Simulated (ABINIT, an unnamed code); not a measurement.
# BeS (F-43m): bands and cutoff in G0W0 with ABINIT, part 2 of 2

Wanted: a converged G0W0 gap of BeS (F-43m), or an estimate of the limit.

ABINIT 10.8.3.22 (patched build); PBE and many-body steps on it, plane waves. Known limits of the many-body steps: not at the basis limit; coarse k mesh.

So far. Step 3 (Screening, 4×4×4 mesh, 15 bands, screening to 76.2 eV): Local fields lower ε∞ by 14 %. On a Γ-centred mesh this coarse the value itself is usually too large, while a short band sum pulls it down. Step 4 (15 bands, 76.2 eV): The gap on the mesh goes from 3.11 eV to 4.38 eV, a correction of +1.27 eV.

The database entry behind the starting cell differs from later determinations by our own check (0.1 to 0.3 % short, probably kX units), so it need not match the best structure at ambient conditions.

## 6. 39 bands, 141.5 eV

This step: G0W0 on PBE, plane waves, norm-conserving pseudopotentials.

run.abi reads:

```
acell 3*1.0 Angstrom
rprim 
  0.000000000000 2.425000000000 2.425000000000
  2.425000000000 -0.000000000000 2.425000000000
  2.425000000000 2.425000000000 -0.000000000000
ntypat 2
znucl 4 16
natom 2
typat 1 2
xred 
  0.000000000000 0.000000000000 0.000000000000
  0.250000000000 0.250000000000 0.250000000000
pp_dirpath "pseudos"
pseudos "Be.upf, S.upf"
ecut 38
ngkpt 4 4 4
nshiftk 1
shiftk 0 0 0
kptopt 1
chksymbreak 0
istwfk *1
occopt 1
irdwfk 1
optdriver 4
nband 39
gwcalctyp 0
ecutsigx 38
symsigma 1
nkptgw 2
kptgw 
  0.0000000000 0.0000000000 0.0000000000
  0.5000000000 0.5000000000 0.0000000000
bdgw 
  3 8
  4 7
ecuteps 5.2
irdscr 1
ppmodel 1
indata_prefix "in"
outdata_prefix "out"
tmpdata_prefix "tmp"
```

Launch:

```console
$ abinit run.abi > log
```

Numbers of over 12 decimals in the logs are rounded to 6 here.

What it wrote:

```text
.Version 10.8.3.22 of ABINIT. v10.8.2 released Aug 2026.

 Symmetries : space group F-4 3 m (#216); Bravais cF (face-center cubic)
[... echo of the input left out ...]
== DATASET  1 ==================================================================
-   mpi_nproc: 1, omp_nthreads: -1 (-1 if OMP is not activated)

--- !DatasetInfo
iteration_state: {dtset: 1, }
dimensions: {natom: 2, nkpt: 8, mband: 39, nsppol: 1, nspinor: 1, nspden: 1, mpw: 2180, }
cutoff_energies: {ecut:  38.0, pawecutdg:  -1.0, }
electrons: {nelect:   1.00000000E+01, charge:   0.00000000E+00, occopt:   1.00000000E+00, tsmear:   1.00000000E-02, }

 SIGMA: Calculation of the GW corrections

 Based on a program developped by R.W. Godby, V. Olevano, G. Onida, and L. Reining.
 Incorporated in ABINIT by V. Olevano, G.-M. Rignanese, and M. Torrent.
.Using double precision arithmetic ; gwpc =  8

[... cell and pseudopotentials left out ...]
--------------------------------------------------------------------------------

 ==== K-mesh for the wavefunctions ====
 Number of points in the irreducible wedge :     8
[... list of points left out ...]
 Together with 24 symmetry operations and time-reversal symmetry
 yields    64 points in the full Brillouin Zone.

 ==== Q-mesh for screening function ====
 Number of points in the irreducible wedge :     8
[... list of points left out ...]
 Together with 24 symmetry operations and time-reversal symmetry
 yields    64 points in the full Brillouin Zone.

 vcoul_init : cutoff-mode = AUXILIARY_FUNCTION
 q-points for optical limit:   1
     1)      0.000010    0.000020    0.000030
 setmesh: FFT mesh size selected  =    36x   36x   36
          total number of points  =        46656

 Number of electrons calculated from density =   10.0000; Expected =   10.0000
[...]
number of omega for Sigma on real axis              0
 max omega for Sigma on real axis  [eV]           0.00
 zcut for avoiding poles [eV]                     0.10

 EPSILON^-1 parameters (SCR file):
 dimension of the eps^-1 matrix on file            113
 dimension of the eps^-1 matrix used               113
 number of plane-waves for wavefunctions          2109
 number of bands                                    39
 number of q-points in IBZ                           8
 number of frequencies                               2
 number of real frequencies                          1
 number of imag frequencies                          1

 matrix elements of self-energy operator (all in [eV])

 Perturbative Calculation

--- !SelfEnergy_ee
iteration_state: {dtset: 1, }
kpoint     : [   0.000,    0.000,    0.000, ]
spin       : 1
KS_gap     :    5.664
QP_gap     :    7.469
Delta_QP_KS:    1.805
data: !SigmaeeData |
     Band     E0 <VxcDFT>   SigX SigC(E0)      Z dSigC/dE  Sig(E)    E-E0       E
        3   3.822 -13.734 -16.694   2.016   0.796  -0.257 -14.485  -0.751   3.071
        4   3.822 -13.734 -16.694   2.016   0.796  -0.257 -14.485  -0.751   3.071
        5   3.822 -13.734 -16.694   2.016   0.796  -0.257 -14.485  -0.751   3.071
[...]
--- !SelfEnergy_ee
iteration_state: {dtset: 1, }
kpoint     : [   0.500,    0.500,    0.000, ]
spin       : 1
KS_gap     :    5.752
QP_gap     :    7.239
Delta_QP_KS:    1.487
data: !SigmaeeData |
     Band     E0 <VxcDFT>   SigX SigC(E0)      Z dSigC/dE  Sig(E)    E-E0       E
[...]
6   6.935  -9.342  -5.026  -3.643   0.826  -0.211  -8.787   0.555   7.491
        7   8.740 -10.497  -5.690  -3.797   0.819  -0.221  -9.669   0.828   9.568

== END DATASET(S) ==============================================================
================================================================================

 -outvars: echo values of variables after computation  --------
           etotal      0.0000000000E+00
            nband          39
             nkpt           8
          spgroup         216
 [... the other variables as echoed above ...]

 Calculation completed.
```

Numbers from this step:

| Quantity | Value |
| --- | --- |
| G0W0 gap on the points computed | 4.42 eV |
| starting gap on the mesh | 3.114 eV |
| k of the valence top | 0, 0, 0 |
| k of the conduction bottom | 0.5, 0.5, 0 |
| Z at the valence top | 0.796 |
| Z at the conduction bottom | 0.826 |
| least direct G0W0 gap on the computed points | 7.240 eV |

Against G0W0 in ABINIT (4×4×4 mesh, 15 bands, screening to 76.2 eV, Godby-Needs plasmon pole), the gap moves by +0.036 eV.

## 7. Screening, 4×4×4 mesh, 90 bands, screening to 217.7 eV

This step: RPA screening on PBE, plane waves, norm-conserving pseudopotentials.

run.abi, as its differences from that of step 6:

```diff
@@ -23,17 +23,8 @@
 irdwfk 1
-optdriver 4
-nband 39
-gwcalctyp 0
-ecutsigx 38
-symsigma 1
-nkptgw 2
-kptgw 
-  0.0000000000 0.0000000000 0.0000000000
-  0.5000000000 0.5000000000 0.0000000000
-bdgw 
-  3 8
-  4 7
-ecuteps 5.2
-irdscr 1
-ppmodel 1
+optdriver 3
+nband 90
+ecuteps 8
+inclvkb 2
+awtr 1
+symchi 1
 indata_prefix "in"
```

Launch:

```console
$ abinit run.abi > log
```

What it wrote:

```text
.Version 10.8.3.22 of ABINIT. v10.8.2 released Aug 2026.

 Symmetries : space group F-4 3 m (#216); Bravais cF (face-center cubic)
[... echo of the input left out ...]
== DATASET  1 ==================================================================
-   mpi_nproc: 1, omp_nthreads: -1 (-1 if OMP is not activated)

--- !DatasetInfo
iteration_state: {dtset: 1, }
dimensions: {natom: 2, nkpt: 8, mband: 90, nsppol: 1, nspinor: 1, nspden: 1, mpw: 2180, }
cutoff_energies: {ecut:  38.0, pawecutdg:  -1.0, }
[...]
--------------------------------------------------------------------------------
[... chi0 elements left out ...]
 For q-point:  0.000010 0.000020 0.000030
  dielectric constant =   5.7385
  dielectric constant without local fields =   6.6371

  Average fulfillment of the sum rule on Im[epsilon] for q-point    1 :     82.04  [%]
[... wings left out ...]
  q-point number  2        q = ( 0.250000, 0.000000, 0.000000) [r.l.u.]
--------------------------------------------------------------------------------
[... chi0 elements left out ...]
  Average fulfillment of the sum rule on Im[epsilon] for q-point    2 :     87.61  [%]

 [... 6 further q-points ...]
```

This step gave:

* ε∞ with local fields, on this mesh, along the program's q direction: 5.739
* the same without local fields: 6.637
* plasma frequency: 21.99 eV
* plane waves in the screening matrix: 181

## 8. 90 bands, 217.7 eV

This step: G0W0 on PBE, plane waves, norm-conserving pseudopotentials.

run.abi, as its differences from that of step 7:

```diff
@@ -23,8 +23,17 @@
 irdwfk 1
-optdriver 3
+optdriver 4
 nband 90
+gwcalctyp 0
+ecutsigx 38
+symsigma 1
+nkptgw 2
+kptgw 
+  0.0000000000 0.0000000000 0.0000000000
+  0.5000000000 0.5000000000 0.0000000000
+bdgw 
+  3 8
+  4 7
 ecuteps 8
-inclvkb 2
-awtr 1
-symchi 1
+irdscr 1
+ppmodel 1
 indata_prefix "in"
```

Launch:

```console
$ abinit run.abi > log
```

What it wrote:

```text
.Version 10.8.3.22 of ABINIT. v10.8.2 released Aug 2026.

 Symmetries : space group F-4 3 m (#216); Bravais cF (face-center cubic)
[... echo of the input left out ...]
== DATASET  1 ==================================================================
-   mpi_nproc: 1, omp_nthreads: -1 (-1 if OMP is not activated)

--- !DatasetInfo
iteration_state: {dtset: 1, }
dimensions: {natom: 2, nkpt: 8, mband: 90, nsppol: 1, nspinor: 1, nspden: 1, mpw: 2180, }
cutoff_energies: {ecut:  38.0, pawecutdg:  -1.0, }
[...]
Band     E0 <VxcDFT>   SigX SigC(E0)      Z dSigC/dE  Sig(E)    E-E0       E
[...]
6   6.935  -9.342  -5.026  -3.866   0.824  -0.213  -8.971   0.371   7.306
        7   8.740 -10.497  -5.690  -4.072   0.817  -0.224  -9.896   0.601   9.341

== END DATASET(S) ==============================================================
================================================================================

 -outvars: echo values of variables after computation  --------
           etotal      0.0000000000E+00
            nband          90
             nkpt           8
          spgroup         216
 [... the other variables as echoed above ...]

 Calculation completed.
```

Numbers from this step:

- G0W0 gap on the points computed: 4.525 eV
- starting gap on the mesh: 3.114 eV
- k of the valence top: 0, 0, 0
- k of the conduction bottom: 0.5, 0.5, 0
- least direct G0W0 gap on the computed points: 7.294 eV

Against G0W0 in ABINIT (4×4×4 mesh, 39 bands, screening to 141.5 eV, Godby-Needs plasmon pole), the gap moves by +0.105 eV.

## 9. Side by side

```
               run   mesh  bands  screening cutoff (eV)  DFT gap (eV)  gap on the mesh (eV)  direct (eV)  ε∞ used
 15 bands, 76.2 eV  4×4×4     15                   76.2         3.114                 4.384        7.316     5.71
39 bands, 141.5 eV  4×4×4     39                  141.5         3.114                 4.420        7.240     5.73
90 bands, 217.7 eV  4×4×4     90                  217.7         3.114                 4.525        7.294     5.74
```

## 10. Summary of results

```
15 bands, 76.2 eV  : 4.384 eV
39 bands, 141.5 eV : 4.420 eV
90 bands, 217.7 eV : 4.525 eV
known limits       : not at the basis limit; coarse k mesh
```

In words: From the first rung to the last the gap moves by +0.14 eV. The steps are not yet shrinking, so no limit is drawn. In the G0W0 runs levels were corrected at 2 k points alone, so a gap called «on the mesh» is the least over those, and an edge elsewhere would be missed. The 4×4×4 mesh is coarse for this cell, which bears on the long-range parts of exchange and screening.

[Paths, hosts, dates, memory and timing lines, banners, echoed tables and standing remarks are left out of the program output.]

[Logs are printed without paths, hosts, clocks, repeated set-up lines and the standing remarks that a program may print on its own settings, such as how far it seeks lower states.]

[Runs of the session that timed out or met a known fault of the program may be left out.]

[Hosts, paths, dates, database ids (printed as entryN), source tags and the programs' standing remarks are cut or masked in the printed files.]

[G0W0 gaps are taken among the corrected bands and points alone; a level outside them can change the order at an edge.]

[Where the unnamed code stands beside ABINIT at settings called matched, ABINIT's density can come from a denser mesh and the files from another edition; pairs whose starting gaps differed by over 0.03 eV were left out, so agreement reads better than it is.]
